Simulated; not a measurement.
# SrAl2S4 (Cccm): Al_i (6-fold void), q = +3, part 2 of 2

Aim: the structure, spin and electronic states of Al_i (6-fold void) in SrAl2S4 (Cccm) with charge +3. The model is a cell of 56 host atoms with 1 Al put in.

Plane-wave PAW DFT, PBEsol; relaxation and single points of a defect supercell at fixed charge in a uniform background.

So far: The starting structure; Relaxing the atoms, PBEsol.

## 3. Levels and charges at this geometry

Level of this step: plane-wave PAW DFT, PBEsol; single point of a charged defect supercell on the structure relaxed with PBEsol.

The relaxed structure is kept and the sampling changed to a 2×2×2 shifted mesh. This run also reports how far each state near the gap is spread.

The sampling is now a 2×2×2 shifted mesh.

qp3.point/input.yaml reads:

```yaml
crystal:
  checkpoint: "../qp3.relax.run"
  host: checkpoint
total_charge: 3
basis:
  ecutwfc: 420
  xc_grid: 2
hamiltonian:
  xc: pbesol
kpoints:
  mp_grid: { grid: [2, 2, 2], shift: [0.5, 0.5, 0.5] }
scf:
  occupations: { method: fermi_dirac, width: 0.01 }
  max_iter: 80
output:
  forces: true
  eigenvalues: true
  charged_corrections:
    epsilon: [5.15, 4.65, 4.64]
    static_epsilon: [9.32, 8.46, 7.92]
    defect_position: [0.110877, 0.110877, 0.889123]
  eigenstates: { localisation: true }
  populations: true
  band_densities: [{ bands: [v1, v1] }, { bands: [c1, c1] }]
  write_density: true
  write_potential: true
  volumetric_format: npy
  elf: true
checkpoint:
  read: "../qp3.relax.run"
  write: "../qp3.point.run"
  compress: false
  write_wavefunctions: false
  write_every: 100000
```

Started as:

```
> dft run input.yaml --threads 4 --pin off --max-ram 7536MiB --backend cpu --events-out ev --progress --plain --runs-dir out
```

Numbers of over 12 decimals in the logs are rounded to 6 here.

Log:

```text
[...]
crystal.checkpoint: the structure is that of <dir>, a `relax` run, at its step 13: its result, under pbesol at a charge of 3 e; 57 atoms read, 0 with a starting moment; crystal.structure_sha256 for this input is
[...]
Crystal: 57 atoms, lattice volume = 1277.713 Å³
Basis set: ecut = 420 eV, 24919 PW (Γ), exchange–correlation on 200×162×160 points (8 copies of the dense FFT grid, shifted against one another)
Bands: 217, of which v1, the nominal top of the filled ones, is band 160 counted from 1 (159 counted from 0)
Symmetry: 1 space group operations
[...]
k-points: 4 of 8 (time reversal used)
[...]
SCF iter   6: F=-65271.244577 eV  HF=-65271.244577 eV  |F-HF|=2.21e-8  |Δ(HF+E_count)|=   1.93e-7  Δρ=6.70e-7  dr2=1.44e-8  ethr=3.13e-11  ⟨swp⟩=10.2  Hψ=5643  notcnv=0
SCF 1 converged in 6 iterations: F = -65271.244577 eV  dr2 = 1.44e-8
[...]
SCF converged after 6 iterations
Free energy (F): -65271.244577 eV
[...]
Internal energy: -65271.244577 eV  (E = F + TS)
E sigma→0 (E₀):  -65271.244577 eV
Fermi energy:    5.679480 eV
[...]
--- Forces (eV/Å), atoms counted from 1 ---
  atom   1  Sr    -0.00180232    -0.00481335     0.01096416
  atom   2  Sr     0.00288799    -0.00164320     0.00574590
  atom   3  Sr     0.00030372    -0.00055873     0.00214952
  [... 23 atoms left out ...]
  atom  27  S      0.02018027     0.00471216    -0.00708447
  [... 2 atoms left out ...]
  atom  30  S     -0.02311881    -0.01232627    -0.00366046
  [... 7 atoms left out ...]
  atom  38  S     -0.04117425     0.00555670     0.00438738
  [... 3 atoms left out ...]
  atom  42  S     -0.02150746     0.01037858     0.00195801
  [... 1 atom left out ...]
  atom  44  S     -0.02505449    -0.00029705     0.00417206
  atom  45  S      0.01914607    -0.00739096     0.00436366
  atom  46  S     -0.00043388     0.00598310     0.01864915
  [... 10 atoms left out ...]
  atom  57  Al     0.00213840     0.00289806     0.00570226
  max |Σ_I F_I| component: 6.32e-6 eV/Å
[...]
F Makov-Payne    = n/a  (the rows are of the electrons' constant alone; dft place-levels tells what screens the charge)
[...]
--- Band table (eV) ---
[...]
[... further k-points left out ...]
--- Löwdin populations: 57 sites ---
  site symbol       q [e]
     0     Sr      8.3073
     1     Sr      8.3122
     2     Sr      8.3121
  [... 23 atoms left out ...]
    26      S      6.3872
  [... 2 atoms left out ...]
    29      S      6.3871
  [... 7 atoms left out ...]
    37      S      6.5611
  [... 3 atoms left out ...]
    41      S      6.5418
  [... 1 atom left out ...]
    43      S      6.5417
    44      S      6.3668
    45      S      6.3672
  [... 10 atoms left out ...]
    56     Al      2.3979
  spilling = 0.012028 (of n_electrons = 320.000000)
--- Band densities, each state counted as filled ---
  window                                       electrons  max residual (eV)  cut levels
  bands: [v1, v1]                               2.000000             1.4e-9           0
  bands: [c1, c1]                               2.000000             4.1e-4           0
```

The job ended after 40 s (4 threads of Intel Xeon 6975P-C (Granite Rapids), shared host; peak memory 4.9 GiB).

Under PBEsol at a 2×2×2 shifted mesh the largest force component on this structure is 0.04 eV/Å.

States next to the filling edge at the first k-point, on the run's own zero (eigenstates.tsv). The participation number counts the atoms that a state is spread over, of 57; bands count from 0.

| spin | band | energy (eV) | occupation | participation | largest share on | share |
| --- | --- | --- | --- | --- | --- | --- |
| both | 154 | 4.288 | 2.00 | 24.4 | S28 | 0.10 |
| both | 155 | 4.316 | 2.00 | 25.5 | S52 | 0.08 |
| both | 156 | 4.373 | 2.00 | 31.4 | S29 | 0.07 |
| both | 157 | 4.465 | 2.00 | 31.4 | S36 | 0.06 |
| both | 158 | 4.504 | 2.00 | 27.3 | S49 | 0.06 |
| both | 159 | 4.660 | 2.00 | 19.6 | S37 | 0.07 |
| both | 160 | 6.660 | 0.00 | 6.0 | Al57 | 0.37 |
| both | 161 | 7.907 | 0.00 | 14.5 | Al57 | 0.16 |
| both | 162 | 8.375 | 0.00 | 24.1 | Al57 | 0.13 |
| both | 163 | 8.427 | 0.00 | 33.0 | Sr3 | 0.07 |
| both | 164 | 8.530 | 0.00 | 36.1 | Al9 | 0.06 |

Under PBEsol at the first k-point of a 2×2×2 shifted mesh, the highest filled state is spread over 20 of 57 atoms, and the lowest empty one, 2.00 eV above it, is spread over 6 of 57 atoms.

Löwdin populations of the atoms near the centre, and their excess over far atoms of the same element, which can also hold differences between inequivalent host sites (the log counts sites from 0):

| atom | distance from the centre (Å) | electrons | excess |
| --- | --- | --- | --- |
| Al57 | 1.19 | 2.398 | -0.037 |
| S45 | 2.42 | 6.367 | -0.179 |
| S46 | 2.43 | 6.367 | -0.178 |
| S27 | 3.10 | 6.387 | -0.158 |
| S30 | 3.11 | 6.387 | -0.158 |
| S42 | 3.14 | 6.542 | -0.004 |
| S44 | 3.15 | 6.542 | -0.004 |
| Sr3 | 3.38 | 8.312 | 0.006 |

Smooth density of the highest filled band in the ac plane at fractional y = 0.111, through the centre, with atoms of Sr and Al and S within 0.45 Å of it.

Ten even steps from '0' (0.00 × 1e-2 Å⁻³) to '9' (4.85 × 1e-2 Å⁻³), each cell a mean:
```
00000000000000121000000000000000000000000
00000000000000011000000000000000000000000
00000000000000000000000000000000000000000
00000000000000000000000000000000000000000
00000000000000000000000000000000000000000
00000000000000000001112110000000000000000
00000000000000000001222331000000000000000
00000000000012110000242133100000000000000
00000000000014652100024422100000010000000
00000000000012598310002332100000011100000
00000000000012226520000011000000001100000
00000000000002331221000000000000000000000
00000000000000132100000000000000000000000
00000000000000011100000000000000000000000
00000000000000000000000000000000000000000
00000000000000000000000000000000000000000
00000000000000000000000000000000000000000
00000000000000000000012210000000000000000
00000000000000000000112442000000000000000
00000000000011100000132133100000000000000
00000000000013552000036521100000000000000
00001000000001598310002442100000000000000
00000000000001127620000121100000000000000
00000000000001221221000000000000000000000
```
Columns run along a (14.7 Å), rows up along c (11.9 Å). Atoms in or near the plane, at fractional coordinates: Sr at (0.61, 0.39), Sr at (0.62, 0.87), Al at (0.87, 0.37), Al at (0.86, 0.89), Al at (0.37, 0.37), Al at (0.37, 0.87), S at (0.34, 0.07), S at (0.34, 0.57), S at (0.08, 0.12), S at (0.08, 0.72), S at (0.58, 0.16), S at (0.58, 0.67).

Smooth density of the lowest empty band in the ac plane at fractional y = 0.111, through the centre, with atoms of Sr and Al and S within 0.45 Å of it.

Ten steps, logarithmic in the rise over the least value, from '0' (0.00 Å⁻³) to '9' (0.22 Å⁻³), each cell a mean:
```
78987420000000000000000000000000000121035
68999753100000000000000000000000000123114
47899875310000000000000000000000000013321
23688876431000000000000000000000000001233
55335666532000000000000000000000000011113
24553234432100000000000000000000000012322
44346411121100000000000000000000000012344
56534531000000000000000000000000010001234
45542122100000000000000000000000001000123
33443100000000000000000000000000000000012
12222100000000000000000000000000001122100
00111100000000000000000000000000001122210
00000000000000000000000000000000000001100
00000000000000000000000000000000000001100
10000000000000000000000000000000000012332
32100000000000000000000000000000000012555
54321000000000000000000000000000000002466
65432100000000000000000000001100000000356
56543110000000000000100000001221000111013
33543110000000000000000010001233101111233
66431000000000000000000011000123321222135
46765310000000000000000001000013331231002
33455431000000000000000000000001110121023
67642211000000000000000000000000000121135
```
Columns run along a (14.7 Å), rows up along c (11.9 Å). Atoms in or near the plane, at fractional coordinates: Sr at (0.61, 0.39), Sr at (0.62, 0.87), Al at (0.87, 0.37), Al at (0.86, 0.89), Al at (0.37, 0.37), Al at (0.37, 0.87), S at (0.34, 0.07), S at (0.34, 0.57), S at (0.08, 0.12), S at (0.08, 0.72), S at (0.58, 0.16), S at (0.58, 0.67).

Electrostatic potential energy in the ac plane at fractional y = 0.111, through the centre, with atoms of Sr and Al and S within 0.45 Å of it. With pseudopotentials it is smooth inside the atoms' cores, unlike the true potential.

Ten even steps from '0' (-33 eV) to '9' (10 eV), each cell a mean:
```
44578999999887777789987667899998655678864
44457999999865557899986201378998645557886
76567899999975665689987200016899756765788
88778899999986566568998610001689875564578
43578999999999755557899873000579998755677
30026999999999987677767888655688999988887
62001799999999999988510268988889999999998
97311589999999999999720115899999999999999
99877789999975579999973102799999987899999
99999999999962015899998644799999985358999
99999999999985100489999988899999986314799
99999999999998621379988888999999998644689
99999999999887777789876335789999877777899
99999999999875556899985000268999864557899
99999999999975565579987200005899865665689
99999999999997567558998730002789986566468
99999999999999755557899986324689998755457
89999999999999987667767898877789999987678
67899999999999999988610268999899999999887
21268999999999999999820114899998888999987
30004899999976679999973101699998644689998
73001699999973115899998533689999731158888
77633689999985100589999988899999873126777
56788899999998621379998889999998887656764
```
Columns run along a (14.7 Å; values clipped at the 3rd and 97th percentile), rows up along c (11.9 Å). Atoms in or near the plane, at fractional coordinates: Sr at (0.61, 0.39), Sr at (0.62, 0.87), Al at (0.87, 0.37), Al at (0.86, 0.89), Al at (0.37, 0.37), Al at (0.37, 0.87), S at (0.34, 0.07), S at (0.34, 0.57), S at (0.08, 0.12), S at (0.08, 0.72), S at (0.58, 0.16), S at (0.58, 0.67).

## 4. Results

```yaml
charge: +3
total_moment: none, the run has no spin polarisation
energy_gained_in_the_first_finished_relaxation_of_this_state_as_set_up: 3.64 eV, from the start as set up
largest_displacement_from_the_places_given_at_the_start: 1.19 Å
neighbours_of_al57: S 2.27, S 2.27, S 2.39, S 2.39, Al 2.97, Al 2.97 Å
highest_filled_state_at_the_first_k_point: spread over 20 of 57 atoms
lowest_empty_state_at_the_first_k_point: 2.00 eV above it, spread over 6 of 57 atoms
```

At charge +3 the cell relaxes by 3.64 eV from its start (a figure that depends in part on that start) in its first finished relaxation; after the last one (PBEsol) atoms stand up to 1.19 Å from the places given at the start; at the first k-point the highest filled state is spread over 20 of 57 atoms and the lowest empty one lies 2.00 eV above it. The energy fell by 3.644 eV from the randomly displaced start; against the sites as typed, Al57 ends farthest off, by 1.19 Å, once the mean shift is taken out. Al57 ends 1.19 Å from where it was put, so the defect's name tells the start alone. Limits: PBEsol makes the gap too small and tends to spread out bound carriers.

[Logs are printed without paths, hosts, clocks, repeated set-up lines and the standing remarks that a program may print on its own settings, such as how far it seeks lower states.]

[Hosts, paths, dates, database ids (printed as entryN), source tags and the programs' standing remarks are cut or masked in the printed files.]

[A defect's name tells the site on which it was built; relaxed atoms can leave that site.]

[For some hosts the program warned that the k-mesh of the response run may be too coarse for force constants and the static dielectric constant; such warnings are not shown here.]
